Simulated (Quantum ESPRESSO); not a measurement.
# BaMn2As2: one coupling from two orders, and a test

Aim: get Heisenberg couplings of BaMn2As2 from the energies of collinear orders, with pencil and paper, and test them on an order left out of the fit.

Main program and level: Quantum ESPRESSO 7.5; PBEsol; plane waves with GBRV 1.5 PBEsol potentials, no spin-orbit coupling.

**What experiment says.**

For BaMn2As2 (literature sample), “Short- and long-range magnetic order in LaMnAsO” (2015, arxiv:1512.07085) quotes earlier work: moment (ordered moment per Mn at low temperature) 3.88 ± 0.04 μB [literature value in a comparison table; exact low temperature not stated].

“Nature of the Magnetic Order in BaMn2As2” (2009, arxiv:0907.4094) reports for BaMn2As2, tetragonal ThCr2Si2-type, by neutron powder diffraction, power-law fit of ordered moment (solid-state synthesised polycrystal): ordering temperature (Neel temperature) 625 ± 1 K [from a power-law fit to the ordered moment versus temperature].

### Step 1. Set-up

Symmetry: I4/mmm, No. 139, tetragonal system. The conventional cell has a = 4.264 Å, b = 4.264 Å, c = 13.381 Å, α = 90.00°, β = 90.00°, γ = 90.00°. Nearest to Ba lie 8 As at 3.54 Å. Nearest to Mn lie 4 As at 2.61 Å. As has 4 Mn at 2.61 Å and 4 Ba at 3.54 Å nearest. Farther neighbours are not listed.

As a file:

```cif
data_structure
_symmetry_space_group_name_H-M 'I4/mmm'
_symmetry_Int_Tables_number 139
_cell_length_a 4.2637
_cell_length_b 4.2637
_cell_length_c 13.3810
_cell_angle_alpha 90.000
_cell_angle_beta 90.000
_cell_angle_gamma 90.000
_cell_volume 243.25
loop_
_atom_site_label
_atom_site_type_symbol
_atom_site_symmetry_multiplicity
_atom_site_Wyckoff_symbol
_atom_site_fract_x
_atom_site_fract_y
_atom_site_fract_z
_atom_site_occupancy
Ba1 Ba 2 a 0.00000 0.00000 0.00000 1
Mn1 Mn 4 d 0.00000 0.50000 0.25000 1
As1 As 4 e 0.50000 0.50000 0.13808 1
```

The cell comes from Materials Project 2023-11-01, a database of computed structures, and need not be the stable phase.

### Step 2. The parallel order

All energies count from this run.

pw.in

```
&CONTROL
  calculation = 'scf'
  prefix = 'pwscf'
  outdir = './tmp'
  pseudo_dir = './pseudo'
  disk_io = 'nowf'
/
&SYSTEM
  ibrav = 0
  celldm(1) = 8
  nat = 5
  ntyp = 3
  ecutwfc = 40
  ecutrho = 280
  nbnd = 38
  occupations = 'smearing'
  smearing = 'fd'
  degauss = 0.00734986
  nspin = 2
  starting_magnetization(1) = 0
  starting_magnetization(2) = 0.2333
  starting_magnetization(3) = 0
/
&ELECTRONS
  conv_thr = 1d-08
  electron_maxstep = 150
  mixing_beta = 0.3
/
ATOMIC_SPECIES
Ba    137.3270 ba_pbesol_v1.uspp.F.UPF
Mn     54.9380 mn_pbesol_v1.5.uspp.F.UPF
As     74.9216 as_pbesol_v1.uspp.F.UPF
CELL_PARAMETERS alat
  -0.5035741596993    0.5035741596993    1.5803981602362
   0.5035741596993   -0.5035741596993    1.5803981602362
   0.5035741596993    0.5035741596993   -1.5803981602362
ATOMIC_POSITIONS crystal
Ba      0.0000000000    0.0000000000    0.0000000000
Mn      0.7500000000    0.2500000000    0.5000000000
Mn      0.2500000000    0.7500000000    0.5000000000
As      0.6380767200    0.6380767200    0.0000000000
As      0.3619232800    0.3619232800    0.0000000000
K_POINTS automatic
8 8 8 0 0 0
```

Launch:

```
$ OMP_NUM_THREADS=1 mpirun -n 4 pw.x -nk 4 -in pw.in > pw.out
```

Output:

```text
Program PWSCF v.7.5 starts
     [... lines left out ...]
     number of atoms/cell      =            5
     [... lines left out ...]
     number of electrons       =        50.00
     number of Kohn-Sham states=           38
     kinetic-energy cutoff     =      40.0000  Ry
     charge density cutoff     =     280.0000  Ry
     scf convergence threshold =      1.0E-08
     [... lines left out ...]
     16 Sym. Ops., with inversion, found
     [... lines left out ...]
     number of k points=    59  Fermi-Dirac smearing, width (Ry)=  0.0073
     [... lines left out ...]
     iteration # 13     ecut=    40.00 Ry     beta= 0.30
     [... lines left out ...]
     Magnetic moment per site  (integrated on atomic sphere of radius R)
     atom   1 (R=0.345)  charge=  8.0186  magn=  0.0512
     atom   2 (R=0.254)  charge= 13.3058  magn=  3.6262
     atom   3 (R=0.254)  charge= 13.3058  magn=  3.6262
     atom   4 (R=0.254)  charge=  3.0545  magn= -0.0608
     atom   5 (R=0.254)  charge=  3.0545  magn= -0.0608
     [... lines left out ...]
     the Fermi energy is     9.0440 ev
!    total energy              =    -572.44413559 Ry
     estimated scf accuracy    <          7.3E-09 Ry
     smearing contrib. (-TS)   =      -0.01102488 Ry
     [... lines left out ...]
     total magnetization       =     7.85 Bohr mag/cell
     absolute magnetization    =     8.22 Bohr mag/cell
     convergence has been achieved in  13 iterations
   JOB DONE.
```

Wall time 3.9 min (4 MPI ranks of Arm Neoverse V1, shared host); peak memory 1.1 GiB; 16 min of CPU time.

Spin moment in the atom's sphere by atom:

```
atom  spin moment in the atom's sphere (μB)
 Ba1                                   0.05
 Mn2                                   3.63
 Mn3                                   3.63
 As4                                  -0.06
 As5                                  -0.06
```

Numbers from this step:

```
smearing term TS       : 0.1500 eV
magnetization          : 7.85 μB
absolute magnetization : 8.22 μB
final state            : ferromagnetic
```

### Step 3. The orders used for the fit

The other orders were run with the same settings, on meshes that hold the same points. Free energies are divided by the number of Mn atoms; q is in fractions of the reciprocal vectors of the first run's cell.

```
order  atoms   mesh  free energy (eV)   eV per Mn  largest moment (μB)
 F ++      5  8×8×8        -7788.4992  -3894.2496                 3.63
AF +-      5  8×8×8        -7789.1975  -3894.5987                 3.69
```

### Step 4. Counting neighbours

With E = −Σ J e_i·e_j over ordered pairs of unit vectors, turning a neighbour from parallel to opposed costs 2J a Mn atom. So an order lies 2 Σ n J over the parallel one, n being the opposed neighbours in each shell.

```
shell  distance (Å)  neighbours  opposed in AF +-  opposed in AF q=(0,1/2,0) +-+-
   J1          3.01           4                 4                               2
   J2          4.26           4                 0                               2
```

Only J1 is kept, as an effective coupling that takes up all reversed shells.

### Step 5. Solving

```
2 × 4 × J1 = -349.1 meV    (AF +-)
J1 = -43.64 meV
```

### Step 6. The test

The couplings now give the orders that were left out:

```
2 × 2 × (-43.64) = -174.6 meV    (AF q=(0,1/2,0) +-+-)
```

The runs themselves:

```
              order  atoms   mesh  free energy (eV)   eV per Mn  largest moment (μB)  over the parallel order (meV)  foretold (meV)
AF q=(0,1/2,0) +-+-     10  8×4×8       -15577.7463  -3894.4366                 3.68                         -187.0          -174.6
```

### Step 7. Mean-field temperature

```
gain of AF +- over disorder = (4 − 2 × 4) × (-43.64) = 174.6 meV
T = 2 × 174.6 / (3 × 0.08617) = 1351 K
```

### Step 8. Summary of results

```json
{
  "effective J1 (Mn–Mn at 3.01 Å)": "-43.6 meV",
  "largest miss on the orders left out": "12 meV",
  "mean-field ordering temperature": "1351 K"
}
```

In words: The model misses the order left out by 12 meV, 3.6 % of the largest energy difference, so it holds on this test. The largest moment changes by 1.8 % between the orders. Shells that were dropped are folded into the couplings or show in the miss. Mean field overstates the temperature of the model, and classical spins understate it for small quantum spins, by up to the factor (S+1)/S. A computed site moment is spin alone and hangs on the region that is counted: the program's spheres do not touch and miss the tail of the moment. Measured moments hold any orbital part as well, and belong to the order of the sample, which need not be the order of this run. Energies are free energies at an electronic temperature of 1160 K, which lowers moments and differences where the moments are itinerant.

Computed beside measured:

```
                quantity  measured  in the sphere       mean field
        moment (Mn) (μB)      3.88  3.69 (-4.8 %)                -
ordering temperature (K)       625              -  1351 (+116.1 %)
```

Measured values from arxiv:1512.07085 (2015) and arxiv:0907.4094 (2009).

**Verdict.** The moment is off by -4.8 %. The ordering temperature is off by +116.1 %: a clear miss. Mean-field temperatures run high for given couplings and spin length. No cell relaxation is part of this session.

[Logs and program files are shortened in this print: banners, set-up blocks, solver, clock and traceback lines can be left out without a mark of their own.]

[Logs are printed without paths, hosts, clocks, repeated set-up lines and the standing remarks that a program may print on its own settings, such as how far it seeks lower states.]

[Hosts, paths, dates, database ids (printed as entryN), source tags and the programs' standing remarks are cut or masked in the printed files.]

[Where a cell is said to come from a database of computed structures, the database is the Materials Project.]
